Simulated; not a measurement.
# The ZnS/ZnSe superlattice along [001]: levels across the interface, part 3 of 3

Wanted: how the levels line up in the ZnS/ZnSe superlattice along [001].

DFT, LDA, plane-wave PAW, default files, scalar-relativistic.

So far: Starting point; Relaxing the atoms; Bands by layer.

## Step 3: Bands by layer (continued)

Shapes are the site's partial DOS without matrix elements, which overweights lines from ligand s bands. Intensity against emission energy less the core level's binding energy, zero at the valence-band maximum; read off at these points; 7 of 11 lines; values in % of the unpolarised maximum:

```csv
emission energy less the core level's binding energy (eV),Zn L-alpha,S K-beta,"S K-beta, E along x","S K-beta, E along y","S K-beta, E along z","S L2,3",Se K-beta valence
-15.00,0.287,0.338,0.343,0.343,0.329,0.200,1.85
-14.50,0.338,0.387,0.391,0.391,0.377,0.424,2.06
-14.00,0.424,0.476,0.480,0.480,0.468,2.68,2.32
-13.50,0.615,0.675,0.673,0.673,0.677,17.0,2.63
-13.00,1.01,0.954,0.944,0.944,0.974,59.9,2.95
-12.50,1.32,1.02,1.01,1.01,1.04,99.3,3.26
-12.00,1.13,0.858,0.862,0.862,0.851,43.7,3.56
-11.50,0.942,0.801,0.817,0.817,0.768,4.59,3.94
-11.00,1.01,0.878,0.903,0.903,0.829,0.562,4.45
-10.50,1.24,1.03,1.06,1.06,0.959,0.263,5.15
-10.00,1.60,1.25,1.30,1.30,1.15,0.164,6.08
-9.50,2.19,1.58,1.65,1.65,1.44,0.114,7.35
-9.00,3.22,2.11,2.22,2.22,1.89,0.0864,9.15
-8.50,5.26,3.11,3.31,3.31,2.71,0.0701,11.8
-8.00,10.4,5.67,6.14,6.14,4.73,0.0627,15.7
-7.50,27.5,14.3,15.8,15.8,11.4,0.0834,21.3
-7.00,70.4,31.3,34.2,34.2,25.6,0.383,28.0
-6.50,99.6,33.6,35.7,35.7,29.2,1.95,34.0
-6.00,65.4,25.9,27.3,27.3,22.9,2.73,39.1
-5.50,25.9,34.6,37.1,37.1,29.5,1.85,45.3
-5.00,11.7,44.7,47.3,47.3,39.5,3.09,52.0
-4.50,7.08,41.0,41.8,41.8,39.5,3.47,57.7
-4.00,4.79,41.7,41.6,41.6,41.8,2.84,63.4
-3.50,3.73,59.7,59.4,59.4,60.3,2.25,72.1
-3.00,3.28,81.8,82.2,82.2,81.0,1.88,83.4
-2.50,3.00,95.6,96.6,96.6,93.6,1.47,94.0
-2.11,2.83,100.0,101,101,98.8,1.18,99.0
-2.00,2.77,99.7,99.9,99.9,99.4,1.09,99.7
-1.50,2.46,88.8,85.2,85.2,95.9,0.708,97.7
-1.00,1.99,64.9,58.2,58.2,78.4,0.419,87.2
-0.50,1.39,37.3,31.6,31.6,48.8,0.196,70.4
0.00,0.879,17.3,14.4,14.4,23.0,0.0653,52.1
0.50,0.580,7.92,6.87,6.87,10.0,0.0176,36.8
1.00,0.439,4.49,4.07,4.07,5.34,0.0109,26.0
```

The spectra weight each projected shell by its atomic cross section (Dirac–Hartree–Slater) and angular factor, for unpolarised light with the analyser at 54.7° from the beam. Broadening, on top of any smearing of the DOS itself: a Gaussian of 0.2 eV and a Lorentzian of 0.05 eV plus 0 times the binding energy (full widths), Fermi edge at 20 K. Curves are cut 10 eV under the photon energy, above any shell that the free atom's threshold puts out of reach, or at the lower edge of the window: 11.2 eV at 21.2 eV, 15.3 eV at 40.8 eV, 15.3 eV at 1486.7 eV and 15.3 eV at 5414.7 eV. A star in tables and legends marks shells that hold the states left over by the projection (1.1 % of the filled ones), a stand-in for orbitals that the files don't project on. Dipole terms alone, which is rough above 3 keV; no background, satellites or final-state effects.

Share of each shell in the spectrum's area (%), by photon energy:

```csv
shell,21.2 eV,40.8 eV,1486.7 eV,5414.7 eV
Zn 4s,0.1,0.4,2.0,7.4
Zn 3d,32.6,88.0,70.0,27.6
S 3s,0.0,2.3,5.8,13.8
S 3p,23.4,4.1,4.2,3.2
Se 4s,0.0,0.8,6.5,26.1
Se 4p,43.8,4.3,11.3,21.7
```

Cross sections used, in Mb an electron:

```csv
shell,21.2 eV,40.8 eV,1486.7 eV,5414.7 eV
Zn 4s,0.018,0.047,4.0e-4,2.8e-5
Zn 3d,0.39,0.76,0.0011,8.0e-6
S 3s,-,0.21,9.8e-4,4.3e-5
S 3p,1.1,0.14,2.5e-4,3.5e-6
Se 4s,-,0.075,0.0011,8.1e-5
Se 4p,2.0,0.14,6.9e-4,2.4e-5
```

Regions along c: ZnS middle from 2.5 to 6.2 Å, ZnSe middle from 12.8 to 16.6 Å.

The largest force component on a free atom is 0.012 eV/Å, so the atoms are at rest for these settings too.

## Step 4: An end member: ZnS

System of this step: ZnS. The structure is tetragonal, space group I-4m2 (No. 119). Conventional cell: a = 3.961 Å, b = 3.961 Å, c = 4.895 Å, α = 90.00°, β = 90.00°, γ = 90.00°. Nearest to Zn lie 4 S at 2.33 Å. Nearest to S lie 4 Zn at 2.33 Å. Farther neighbours and most contacts between anions are not listed.

The pure end member fixes one end of the scale.

input.yaml

```yaml
crystal:
  lattice:
    - [3.9610000562, 0.0, 0.0]
    - [0.0, 3.9610000562, 0.0]
    - [0.0, 0.0, 4.8953611403]
  atoms:
    - { symbol: Zn, position: [0.0, 0.0, 0.0] }
    - { symbol: S, position: [0.5, 0.0, 0.25] }
    - { symbol: Zn, position: [0.5, 0.5, 0.5] }
    - { symbol: S, position: [0.0, 0.5, 0.75] }
kpoints:
  mp_grid: { grid: [8, 8, 6] }
scf:
  occupations: { method: fermi_dirac, width: 0.02 }
  n_extra_bands: 8
hamiltonian:
  xc: lda
  pseudopotentials: { kind: paw }
output:
  forces: true
  stress: true
  write_potential: true
  volumetric_format: []
  dos:
    projected: true
    de: 0.05
    e_range: [-30, 12]
    nscf_kmesh: { grid: [12, 12, 10] }
```

The run is started by

```
$ dft run input.yaml --threads 3 --pin off --max-ram 8192MiB --backend cpu --events-out ev --progress --plain --runs-dir out
```

Numbers of over 12 decimals in the logs are rounded to 6 here.

Log:

```text
[...]
Crystal: 4 atoms, lattice volume = 76.806 Å³
Basis set: ecut = 420 eV, 1529 PW (Γ)
Bands: 26, of which v1, the nominal top of the filled ones, is band 18 counted from 1 (17 counted from 0)
Symmetry: 16 space group operations
[...]
k-points: 60 of 384 (time reversal used)
[...]
SCF iter   1: F=—  HF=-8234.753992 eV  |F-HF|=—  |Δ(HF+E_count)|=         —  Δρ=7.13e-3  dr2=3.61e-2  ethr=1.77e-3  ⟨swp⟩=6.6  Hψ=7778  notcnv=0  defer=2
[...]
SCF iter   7: F=-8234.741639 eV  HF=-8234.741639 eV  |F-HF|=1.97e-9  |Δ(HF+E_count)|=   1.62e-7  Δρ=5.67e-6  dr2=2.82e-8  ethr=2.78e-10  ⟨swp⟩=10.1  Hψ=10883  notcnv=0
SCF 1 converged in 7 iterations: F = -8234.741639 eV  dr2 = 2.82e-8
[...]
SCF converged after 7 iterations
Free energy (F): -8234.741639 eV
[...]
Internal energy: -8234.741639 eV  (E = F + TS)
E sigma→0 (E₀):  -8234.741639 eV
Fermi energy:    6.931625 eV
[...]
--- Stress (GPa, compression-positive) ---
       -4.805727       0.000000      -0.000000
        0.000000      -4.805727      -0.000000
       -0.000000      -0.000000       0.149965
  P = ⅓ Tr σ = -3.1538 GPa (-31.538 kbar)
--- Band table (eV; the first three rows and the last of 60) ---
  k-point 0: bands = [... 14 lower, 3.0742, 5.7074, 5.7074, 6.0861, 7.7772, 8.6298, 8.8546, 12.1905, ... 4 higher]
  k-point 1: bands = [... 14 lower, 3.2276, 5.3973, 5.4832, 5.4832, 8.5682, 8.6600, 9.2374, 11.6752, ... 4 higher]
  k-point 2: bands = [... 14 lower, 3.6519, 4.3881, 4.9280, 4.9280, 8.9973, 9.7174, 9.9897, 10.7031, ... 4 higher]
  k-point 59: bands = [... 14 lower, 2.8696, 2.8696, 3.0903, 3.0903, 12.0355, 12.0355, 12.3239, 12.3239, ... 4 higher]
```

Elapsed: 11 s, on 3 threads of Intel Xeon at 2.80GHz (Skylake/Cascade Lake), shared host; peak memory 0.46 GiB.

This step gave:

```yaml
free_energy: -8234.7416 eV
fermi_energy: 6.932 eV
symmetry_operations: 16
pressure: -3.154 GPa
gap_on_the_k_mesh: 1.691 eV
```

The DOS has structure finer than the step of the table below, so its rows give means over 1 eV, whole bins alone (the curve runs from -15.0 to 7.12 eV). Peaks (eV: height): total -12.3: 7.90, -6.8: 31.3, -6.3: 47.6; Zn 3d -6.7: 27.1, -6.3: 47.2; S 3p -6.8: 3.99, -5.1: 2.14, -2.1: 3.31, 4.1: 0.481; S 3s -12.3: 7.14; Zn 4s -12.5: 0.561, -6.8: 0.574, -5.1: 0.965, 4.1: 0.928.

* holds the states left over by the projection beside any projected weight of its own. DOS against E, zero at the valence-band maximum; means over each step; values in states/eV/cell:

```csv
E (eV),total,Zn 3d,S 3p,S 3s,Zn 4s,Zn 4p*
-14,0.00612,0,1.0e-5,0.00385,0.00223,0
-13,1.68,0.0435,0.0143,1.30,0.326,0
-12,2.31,0.121,0.00868,2.05,0.118,0
-11,0,0,0,0,0,0
-10,0,0,0,0,0,0
-9,0,0,0,0,0,0
-8,0,0,0,0,0,0
-7,9.40,8.28,0.979,0.00264,0.124,0.0125
-6,10.6,10.2,0.268,0.0785,0.106,0.0191
-5,2.35,0.402,1.30,0.0858,0.531,0.0269
-4,1.07,0.200,0.604,0.0852,0.162,0.0219
-3,2.58,0.244,2.09,0.0557,0.0911,0.0999
-2,3.39,0.272,2.89,0.0339,0.0544,0.138
-1,2.39,0.196,2.09,0.0119,0.0166,0.0798
0,0.179,0.0158,0.158,7.9e-4,8.9e-4,0.00339
1,0,0,0,0,0,0
2,0.0262,1.1e-4,0.00354,0.00735,0.0141,0.00111
3,0.983,0.00394,0.160,0.0834,0.367,0.369
4,2.67,0.0101,0.446,0.121,0.847,1.25
5,1.94,0.00605,0.307,0.0284,0.452,1.15
6,2.77,0.00574,0.230,0.0134,0.272,2.25
```

From the valence-band maximum. The planar mean, electrostatic potential by z:

z (Å), planar mean, electrostatic potential (eV) and a bar from the least value:
```
     0.00      -2.89 
     0.14      -2.81 #####
     0.27      -2.59 ###################
     0.54      -2.46 ###########################
     0.68      -2.65 ###############
     0.82      -2.75 #########
     0.95      -2.77 #######
     1.09      -2.84 ###
     1.36      -2.84 ###
     1.50      -2.77 #######
     1.63      -2.75 #########
     1.77      -2.65 ###############
     1.90      -2.46 ###########################
     2.18      -2.59 ###################
     2.31      -2.81 #####
     2.45      -2.89 
     2.58      -2.81 #####
     2.86      -2.41 ##############################
     2.99      -2.46 ###########################
     3.13      -2.65 ###############
     3.26      -2.75 #########
     3.40      -2.77 #######
     3.67      -2.89 
     3.81      -2.84 ###
     3.94      -2.77 #######
     4.08      -2.75 #########
     4.22      -2.65 ###############
     4.49      -2.41 ##############################
     4.62      -2.59 ###################
     4.76      -2.81 #####
```

Recipe: projected DOS times atomic cross section and asymmetry factor (linear light, 54.7° from the polarisation), occupied states only, Fermi edge at 300 K, a Lorentzian width of 0.2 eV growing by 0.08 eV per eV of binding energy, and a resolution of 0.3 eV. Curves are cut 10 eV under the photon energy, above any shell that the free atom's threshold puts out of reach, or at the lower edge of the window: 11.2 eV at 21.2 eV, 15 eV at 40.8 eV, 15 eV at 1486.7 eV, 15 eV at 2984.3 eV and 15 eV at 8047.8 eV. Matrix elements of the solid and inelastic losses aren't modelled, nor non-dipole terms, which matter above 3 keV.

How the area divides among the shells (%):

```csv
shell,21.2 eV,40.8 eV,1486.7 eV,2984.3 eV,8047.8 eV
Zn 4s,0.1,0.4,2.1,5.3,15.1
Zn 3d,40.8,86.9,76.0,59.3,27.3
S 3s,0.0,4.4,12.5,25.2,49.4
S 3p,58.9,8.2,9.2,10.0,7.9
```

Cross sections used, in Mb an electron:

```csv
shell,21.2 eV,40.8 eV,1486.7 eV,2984.3 eV,8047.8 eV
Zn 4s,0.018,0.047,4.0e-4,1.0e-4,1.1e-5
Zn 3d,0.39,0.76,0.0011,8.5e-5,1.5e-6
S 3s,-,0.21,9.8e-4,2.0e-4,1.5e-5
S 3p,1.1,0.14,2.5e-4,2.7e-5,8.4e-7
```

## Step 5: An end member: ZnSe

System of this step: ZnSe. Symmetry: I-4m2, No. 119, tetragonal system. Conventional cell: a = 3.961 Å, b = 3.961 Å, c = 5.526 Å, α = 90.00°, β = 90.00°, γ = 90.00°. Zn has 4 Se at 2.41 Å nearest. Nearest to Se lie 4 Zn at 2.41 Å. Farther neighbours and most contacts between anions are not listed.

The pure end member fixes one end of the scale.

input.yaml, the sections that differ from step 4:

```yaml
crystal:
  lattice:
    - [3.9610000562, 0.0, 0.0]
    - [0.0, 3.9610000562, 0.0]
    - [0.0, 0.0, 5.5260380779]
  atoms:
    - { symbol: Zn, position: [0.0, 0.0, 0.0] }
    - { symbol: Se, position: [0.5, 0.0, 0.25] }
    - { symbol: Zn, position: [0.5, 0.5, 0.5] }
    - { symbol: Se, position: [0.0, 0.5, 0.75] }
output:
  forces: true
  stress: true
  write_potential: true
  volumetric_format: []
  dos:
    projected: true
    de: 0.05
    e_range: [-30, 12]
    nscf_kmesh: { grid: [12, 12, 8] }
# kpoints, scf, hamiltonian: as in step 4
```

Log:

```text
[...]
Crystal: 4 atoms, lattice volume = 86.701 Å³
Basis set: ecut = 420 eV, 1715 PW (Γ)
Bands: 36, of which v1, the nominal top of the filled ones, is band 28 counted from 1 (27 counted from 0)
Symmetry: 16 space group operations
[...]
k-points: 60 of 384 (time reversal used)
[...]
SCF iter   1: F=—  HF=-17261.704899 eV  |F-HF|=—  |Δ(HF+E_count)|=         —  Δρ=5.35e-3  dr2=1.36e-2  ethr=1.77e-3  ⟨swp⟩=6.4  Hψ=9592  notcnv=0
[...]
SCF iter   8: F=-17261.700093 eV  HF=-17261.700093 eV  |F-HF|=1.03e-9  |Δ(HF+E_count)|=   4.42e-8  Δρ=1.29e-6  dr2=1.57e-9  ethr=1.36e-10  ⟨swp⟩=8.6  Hψ=13697  notcnv=0
SCF 1 converged in 8 iterations: F = -17261.700093 eV  dr2 = 1.57e-9
  Residual-converged pass: ⟨swp⟩=1.0  Hψ=2400  notcnv=0  max |occ|·‖R‖ = 7.0e-9 eV (tolerance 1.0e-8 eV)  dr2=1.57e-9  dr2_onsite=1.03e-10  max |Δocc| = 6.9e-24
[...]
SCF converged after 8 iterations
Free energy (F): -17261.700093 eV
[...]
Internal energy: -17261.700093 eV  (E = F + TS)
E sigma→0 (E₀):  -17261.700093 eV
Fermi energy:    7.771237 eV
[...]
--- Stress (GPa, compression-positive) ---
       -0.513850       0.000000      -0.000000
        0.000000      -0.513850       0.000000
        0.000000       0.000000      -0.008741
  P = ⅓ Tr σ = -0.3455 GPa (-3.455 kbar)
--- Band table (eV; the first three rows and the last of 60) ---
  k-point 0: bands = [... 24 lower, 4.7069, 7.1207, 7.1207, 7.1718, 8.3674, 9.8005, 10.3701, 12.8372, ... 4 higher]
  k-point 1: bands = [... 24 lower, 4.8344, 6.3367, 6.8917, 6.8917, 9.2683, 9.9173, 10.5309, 12.4131, ... 4 higher]
  k-point 2: bands = [... 24 lower, 5.1956, 5.2019, 6.3502, 6.3502, 10.2668, 10.4748, 10.9271, 11.6024, ... 4 higher]
  k-point 59: bands = [... 24 lower, 4.1432, 4.1432, 4.1981, 4.1981, 12.5541, 12.5541, 12.8844, 12.8844, ... 4 higher]
```

The job ended after 16 s (3 threads; peak memory 0.53 GiB; 41 s of CPU time).

This step gave:

* free energy: -17261.7001 eV
* Fermi energy: 7.771 eV
* pressure: -0.3455 GPa
* gap on the k-mesh: 1.196 eV

From the valence-band maximum. Planar mean, electrostatic potential against z:

```csv
z (Å),"planar mean, electrostatic potential (eV)"
0.00,-3.00
0.14,-2.88
0.28,-2.57
0.41,-2.23
0.55,-2.08
0.69,-1.94
0.83,-1.61
0.97,-1.30
1.11,-1.18
1.24,-1.10
1.52,-1.10
1.66,-1.18
1.80,-1.30
1.93,-1.61
2.07,-1.94
2.21,-2.08
2.35,-2.23
2.49,-2.57
2.62,-2.88
2.76,-3.00
2.90,-2.88
3.04,-2.57
3.18,-2.23
3.32,-2.08
3.45,-1.94
3.59,-1.61
3.73,-1.30
3.87,-1.18
4.14,-1.07
4.28,-1.10
4.42,-1.18
4.56,-1.30
4.70,-1.61
4.84,-1.94
4.97,-2.08
5.11,-2.23
5.25,-2.57
5.39,-2.88
```

Recipe: projected DOS times atomic cross section and asymmetry factor (linear light, 30° from the polarisation), occupied states only, Fermi edge at 20 K, a Lorentzian width of 0.2 eV growing by 0.05 eV per eV of binding energy, and a resolution of 0.2 eV. Curves are cut 10 eV under the photon energy, above any shell that the free atom's threshold puts out of reach, or at the lower edge of the window: 11.2 eV at 21.2 eV, 15.1 eV at 150 eV, 15.1 eV at 1486.7 eV and 15.1 eV at 5414.7 eV. Matrix elements of the solid and inelastic losses aren't modelled, nor non-dipole terms, which matter above 3 keV.

How the area divides among the shells (%):

```csv
shell,21.2 eV,150 eV,1486.7 eV,5414.7 eV
Zn 4s,0.1,0.3,2.3,6.8
Zn 3d,14.8,95.4,58.9,14.9
Se 4s,0.0,2.1,15.1,47.3
Se 4p,84.9,2.2,23.6,30.9
```

## Step 6: Results

```yaml
valence_top_of_znse_above_that_of_zns: +0.23 eV (mean potential over one period in the middle of each side, tied to the strained bulks)
gaps_of_the_strained_bulks: ZnS 1.69 eV, ZnSe 1.20 eV
```

The valence top of ZnSe above that of ZnS comes to +0.23 eV. Step by step: the mean potential in the middle of the ZnS side and of the ZnSe side, each less its bulk's mean potential counted from that bulk's valence top, puts the two valence tops at -0.12 and +0.11 eV on the superlattice's scale. A full set of core levels wasn't obtained in this session. At 21.2 eV the valence spectrum has its highest listed peaks within 10.8 eV at 1.2 eV (Se 4p), 1.9 eV (Se 4p), 4.9 eV (Se 4p) and 6.6 eV (Zn 3d). At 1486.7 eV the valence spectrum has its highest listed peak within 13 eV at 6.4 eV (Zn 3d). The shell named is the one with most of the intensity, cross sections included, not always the one with most states there. In the main run, from 1486.7 eV towards hard X-rays the Se 4s share grows by 20 points, as its cross section falls more slowly with photon energy than those of the shells it gains on. Semilocal functionals put filled localised shells such as Zn 3d too near the top of the filled states. The offset carries the semilocal error of both valence tops and lacks spin–orbit coupling, and each side is only a few planes thick. Semilocal gaps are too small as a rule.

[Logs are printed without paths, hosts, clocks, repeated set-up lines and the standing remarks that a program may print on its own settings, such as how far it seeks lower states.]

[Hosts, paths, dates, database ids (printed as entryN), source tags and the programs' standing remarks are cut or masked in the printed files.]

[Maps of the electrostatic potential energy from the program leave out the sawtooth potential of an applied field or a dipole correction, so their vacuum need not be flat; work functions include it.]
